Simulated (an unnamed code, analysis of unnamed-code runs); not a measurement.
# V_S (site 2) in SrAl2S4 (Cccm), charge 0, part 2 of 2

Wanted: the geometry of V_S (site 2) at charge 0 in SrAl2S4 (Cccm), and the states that it brings. We take a cell of 56 host atoms with 1 S taken out.

unnamed code; plane-wave PAW DFT, LDA; relaxation and single points of a defect supercell.

So far: Starting point; Relaxing the atoms, LDA.

**3. Levels and charges at this geometry**

Level of this step: plane-wave PAW DFT, LDA; single point of a neutral defect supercell on the structure relaxed with LDA (unnamed code).

This run also reports how far each state near the gap is spread.

q0.point/input.yaml reads:

```yaml
crystal:
  checkpoint: "../q0.relax_smeared.run"
  host: checkpoint
basis:
  ecutwfc: 420
  xc_grid: 2
hamiltonian:
  xc: lda
kpoints:
  mp_grid: { grid: [1, 1, 1] }
scf:
  occupations: { method: fermi_dirac, width: 0.01 }
  max_iter: 80
output:
  forces: true
  eigenvalues: true
  charged_corrections:
    epsilon: [5.15, 4.65, 4.64]
    static_epsilon: [9.32, 8.46, 7.92]
    defect_position: [0.416698, 0.416698, 0.833302]
  eigenstates: { localisation: true }
  populations: true
  band_densities: [{ bands: [v1, v1] }, { bands: [c1, c1] }]
  write_density: true
  write_potential: true
  volumetric_format: npy
checkpoint:
  write: "../q0.point.run"
  compress: false
  write_wavefunctions: false
  write_every: 100000
```

On the command line:

```console
dft run input.yaml --threads 4 --pin off --max-ram 7536MiB --backend cpu --events-out ev --progress --plain --runs-dir out
```

Numbers of over 12 decimals in the logs are rounded to 6 here.

What it wrote:

```text
[...]
crystal.checkpoint: the structure is that of <dir>, a `relax` run, at its step 7: its result, under lda at a charge of 0 e; 55 atoms read, 0 with a starting moment; no density is read with it (checkpoint.read); crystal.structure_sha256 for this input is
[...]
Crystal: 55 atoms, lattice volume = 1231.719 Å³
Basis set: ecut = 420 eV, 24079 PW (Γ), exchange–correlation on 200×160×160 points (8 copies of the dense FFT grid, shifted against one another)
Bands: 212, of which v1, the nominal top of the filled ones, is band 157 counted from 1 (156 counted from 0)
Symmetry: 1 space group operations
[...]
k-points: 1
[...]
SCF iter   1: F=—  HF=-62796.564056 eV  |F-HF|=—  |Δ(HF+E_count)|=         —  Δρ=5.21e-3  dr2=3.43e-1  ethr=1.77e-3  ⟨swp⟩=9.0  Hψ=1136  notcnv=0  defer=31
[...]
SCF iter   8: F=-62796.456645 eV  HF=-62796.456645 eV  |F-HF|=1.91e-9  |Δ(HF+E_count)|=   1.29e-7  Δρ=1.04e-6  dr2=2.55e-8  ethr=3.18e-11  ⟨swp⟩=20.0  Hψ=2224  notcnv=0
SCF 1 converged in 8 iterations: F = -62796.456645 eV  dr2 = 2.55e-8
[...]
SCF converged after 8 iterations
Free energy (F): -62796.456645 eV
[...]
Internal energy: -62796.456645 eV  (E = F + TS)
E sigma→0 (E₀):  -62796.456645 eV
Fermi energy:    6.757357 eV
[...]
--- Forces (eV/Å), atoms counted from 1 ---
  atom   1  Sr    -0.00025564     0.00001920    -0.00156354
  atom   2  Sr    -0.00048892     0.00121942    -0.00093510
  [... 3 atoms left out ...]
  atom   6  Sr    -0.00075834     0.00249529     0.00032644
  [... 1 atom left out ...]
  atom   8  Sr     0.00144786    -0.00365919    -0.00014423
  [... 3 atoms left out ...]
  atom  12  Al    -0.00193511     0.00232541    -0.00168087
  [... 1 atom left out ...]
  atom  14  Al     0.00205038    -0.00171996    -0.00154609
  [... 6 atoms left out ...]
  atom  21  Al     0.00029239    -0.00013031     0.00081037
  [... 6 atoms left out ...]
  atom  28  S      0.00005014    -0.00164843     0.00050426
  [... 1 atom left out ...]
  atom  30  S      0.00015119     0.00138430     0.00035506
  [... 17 atoms left out ...]
  atom  48  S      0.00011816    -0.00049239     0.00314148
  atom  49  S      0.00025029    -0.00045129    -0.00042304
  [... 2 atoms left out ...]
  atom  52  S      0.00000254     0.00005973    -0.00068121
  [... 3 atoms left out ...]
  max |Σ_I F_I| component: 5.90e-5 eV/Å
--- Band table (eV) ---
[...]
--- Löwdin populations: 55 sites ---
  site symbol       q [e]
     0     Sr      8.3196
     1     Sr      8.3214
  [... 3 atoms left out ...]
     5     Sr      8.3140
  [... 1 atom left out ...]
     7     Sr      8.3140
  [... 3 atoms left out ...]
    11     Al      2.7457
  [... 1 atom left out ...]
    13     Al      2.7458
  [... 6 atoms left out ...]
    20     Al      2.4621
  [... 6 atoms left out ...]
    27      S      6.5675
  [... 1 atom left out ...]
    29      S      6.5675
  [... 17 atoms left out ...]
    47      S      6.5932
    48      S      6.5670
  [... 2 atoms left out ...]
    51      S      6.5669
  [... 3 atoms left out ...]
  spilling = 0.012796 (of n_electrons = 314.000000)
--- Band densities, each state counted as filled ---
  window                                       electrons  max residual (eV)  cut levels
  bands: [v1, v1]                               2.000000             3.0e-9           0
  bands: [c1, c1]                               2.000000             1.5e-4           0
```

It took 5.9 s on 4 threads of Intel Xeon 6975P-C (Granite Rapids), shared host; peak memory 1.2 GiB.

States next to the filling edge at the first k-point, on the run's own zero (eigenstates.tsv). The participation number counts the atoms that a state is spread over, of 55; bands count from 0.

```
spin  band  energy (eV)  occupation  participation  largest share on  share
both   151        4.286        2.00           16.0               S54   0.12
both   152        4.313        2.00           29.2               S54   0.09
both   153        4.411        2.00           19.2               S41   0.07
both   154        4.471        2.00           22.6               S36   0.06
both   155        4.497        2.00           20.4               S48   0.09
both   156        5.388        2.00            6.2              Al12   0.24
both   157        8.128        0.00           10.2              Al12   0.20
both   158        8.153        0.00           39.2               Sr1   0.05
both   159        8.367        0.00           47.6               Sr6   0.04
both   160        8.421        0.00           47.7               Sr8   0.04
both   161        8.575        0.00           15.2              Al12   0.15
```

Under LDA at the zone centre alone, the highest filled state is spread over 6 of 55 atoms, and the lowest empty one, 2.74 eV above it, is spread over 10 of 55 atoms.

Löwdin populations of the atoms near the centre, and their excess over far atoms of the same element, which can also hold differences between inequivalent host sites (the log counts sites from 0):

```
atom  distance from the centre (Å)  electrons  excess
Al14                          2.09      2.746   0.281
Al12                          2.09      2.746   0.281
 Sr6                          3.12      8.314  -0.006
 Sr8                          3.14      8.314  -0.006
 S49                          3.37      6.567   0.006
 S52                          3.38      6.567   0.006
 S48                          3.53      6.593   0.032
 S30                          3.63      6.567   0.007
```

Smooth density of the highest filled band in the ac plane at fractional y = 0.417, through the centre, with atoms of Sr and Al and S within 0.45 Å of it.

Ten steps, logarithmic in the rise over the least value, from '0' (0.00 Å⁻³) to '9' (0.15 Å⁻³), each cell a mean:
```
00000000001223444443100110000000000000000
00000000001233455665420000000000000000000
00000000001234556777653100000000000000000
00000000001123456788875310000000000000000
00000000000123456789987531000000000000000
00000000000012345789999742000000000000000
00000000000001234578999852000000000000000
00000000000000012457898642122100000000000
00000000000000001134677432343210000000000
00000000000000000001244432344310000000000
00000000000000000000001111233210000000000
00000000000000000000001111112210000000000
00000000000000000000012222100000000000000
00000000000000000000001121000000001111000
00000000000000000000000000000000001222100
00000000000000000000000000011100000121000
00000000000000000000000000011110000010000
00000000000000000000000000000110000000000
00000000000000000000000000000000000000000
00000000000000000000000000000000001100000
00000000000000000000000000000000000000000
00000000000000000000000000000000000000000
00000000000011111000000000000000000000000
00000000000122232210000000000000000000000
```
Columns run along a (14.5 Å), rows up along c (11.8 Å). Atoms in or near the plane, at fractional coordinates: Sr at (0.87, 0.13), Sr at (0.87, 0.62), Al at (0.62, 0.12), Al at (0.60, 0.64), Al at (0.13, 0.13), Al at (0.13, 0.63), S at (0.92, 0.33), S at (0.92, 0.83), S at (0.42, 0.33).

Smooth density of the lowest empty band in the ac plane at fractional y = 0.417, through the centre, with atoms of Sr and Al and S within 0.45 Å of it.

Values in Å⁻³, 13 rows by 16 columns, each cell a mean:
```
0.000 0.000 0.000 0.000 0.001 0.004 0.007 0.005 0.001 0.000 0.000 0.000 0.000 0.000 0.000 0.001
0.000 0.000 0.001 0.000 0.000 0.001 0.003 0.004 0.002 0.000 0.000 0.000 0.000 0.000 0.000 0.000
0.000 0.000 0.000 0.000 0.000 0.000 0.002 0.006 0.006 0.001 0.000 0.000 0.000 0.000 0.000 0.000
0.000 0.000 0.000 0.000 0.000 0.000 0.004 0.032 0.049 0.015 0.002 0.000 0.000 0.000 0.000 0.000
0.000 0.000 0.000 0.000 0.000 0.000 0.002 0.018 0.058 0.020 0.007 0.000 0.001 0.001 0.000 0.000
0.000 0.000 0.001 0.001 0.000 0.000 0.000 0.001 0.012 0.015 0.005 0.000 0.001 0.001 0.000 0.000
0.000 0.001 0.000 0.001 0.001 0.000 0.000 0.000 0.002 0.005 0.002 0.001 0.001 0.000 0.000 0.000
0.000 0.000 0.000 0.000 0.000 0.001 0.000 0.000 0.001 0.005 0.004 0.001 0.001 0.000 0.001 0.000
0.000 0.000 0.000 0.000 0.000 0.000 0.000 0.000 0.000 0.000 0.001 0.001 0.000 0.000 0.001 0.002
0.000 0.001 0.000 0.000 0.000 0.000 0.000 0.000 0.000 0.000 0.001 0.002 0.000 0.001 0.001 0.002
0.000 0.000 0.000 0.000 0.000 0.000 0.000 0.000 0.000 0.000 0.000 0.001 0.000 0.003 0.000 0.000
0.000 0.000 0.000 0.000 0.000 0.001 0.000 0.000 0.000 0.001 0.000 0.000 0.000 0.001 0.005 0.001
0.001 0.000 0.000 0.000 0.001 0.003 0.002 0.001 0.000 0.000 0.001 0.000 0.000 0.000 0.003 0.003
```
Columns run along a (14.5 Å), rows up along c (11.8 Å). Atoms in or near the plane, at fractional coordinates: Sr at (0.87, 0.13), Sr at (0.87, 0.62), Al at (0.62, 0.12), Al at (0.60, 0.64), Al at (0.13, 0.13), Al at (0.13, 0.63), S at (0.92, 0.33), S at (0.92, 0.83), S at (0.42, 0.33).

Electrostatic potential energy in the ac plane at fractional y = 0.417, through the centre, with atoms of Sr and Al and S within 0.45 Å of it. With pseudopotentials it is smooth inside the atoms' cores, unlike the true potential.

Ten even steps from '0' (-33 eV) to '9' (10 eV), each cell a mean:
```
99753579999999999999999877899999999999999
99963258999999999999999876789999998667999
99997557899999999999999988789999997201489
99999988999999999999999999999999998402127
89999999999999999999999999999999999831104
78889999999999999999988899999988788986324
76667899999999999999865568999987545789888
86444589999999999999854655799987200158999
98545458999999999999975675579998400005899
99864446899999999999997555468999851001689
99887667899999999999999876578999986424689
98877888999999999999999888889999999877789
99753689999999999999999767899999999999999
99863368999998767899999875689999998767899
99997668999998400269999997789999997301489
99999989999999611205899999999999998402127
89999999999999961101699999999999999841103
78889999999999997423688999999988788986313
77667899999999999988776678999987434789887
86444579999999999999864456899987200158999
98545457999999999999975565579998500004799
99864446899999999999997555468999851001689
99987667899999999999999865567999987534689
99877888899999999999999888788999999877789
```
Columns run along a (14.5 Å; values clipped at the 3rd and 97th percentile), rows up along c (11.8 Å). Atoms in or near the plane, at fractional coordinates: Sr at (0.87, 0.13), Sr at (0.87, 0.62), Al at (0.62, 0.12), Al at (0.60, 0.64), Al at (0.13, 0.13), Al at (0.13, 0.63), S at (0.92, 0.33), S at (0.92, 0.83), S at (0.42, 0.33).

From the caveats of place-levels on the LDA run of this state at the zone centre alone, each cut to its opening words:

- charge 0: its only k-point is the zone centre, where a defect's energies can be off by tenths of an eV or more
- charge 0: its displacements don't fall off away from the defect: farther atoms stand 0.019 Å off the host's places

**4. What came out**

| Item | Value |
| --- | --- |
| charge | 0 |
| total moment | none, the run has no spin polarisation |
| energy gained in the first finished relaxation of this state as set up | 2.05 eV, from the randomly displaced start |
| largest displacement from the ideal sites | 0.18 Å |
| atoms nearest to the centre | Al 2.09, Al 2.09, Sr 3.12, Sr 3.14, S 3.37, S 3.38 Å |
| highest filled state at the first k-point | spread over 6 of 55 atoms |
| lowest empty state at the first k-point | 2.74 eV above it, spread over 10 of 55 atoms |

What this shows: At charge 0 the cell relaxes by 2.05 eV from its start (a figure that depends in part on that start) in its first finished relaxation; after the last one (LDA) atoms stand up to 0.18 Å from the ideal sites; at the first k-point the highest filled state is spread over 6 of 55 atoms and the lowest empty one lies 2.74 eV above it. place-levels (LDA) holds charge 0 at 0 μB, and puts (+1/0) at 0.86 eV above the valence top, with a gap of 3.60 eV. The energy fell by 2.052 eV from the randomly displaced start; against the sites as typed, Al12 ends farthest off, by 0.18 Å, once the mean shift is taken out. Limits: sampling at the zone centre alone can move energies of charged and open-shell states by tenths of an eV or more in cells of this size; LDA makes the gap too small and tends to spread out bound carriers.

[Logs are printed without paths, hosts, clocks, repeated set-up lines and the standing remarks that a program may print on its own settings, such as how far it seeks lower states.]

[Hosts, paths, dates, database ids (printed as entryN), source tags and the programs' standing remarks are cut or masked in the printed files.]

[A defect's name tells the site on which it was built; relaxed atoms can leave that site.]

[For some hosts the program warned that the k-mesh of the response run may be too coarse for force constants and the static dielectric constant; such warnings are not shown here.]
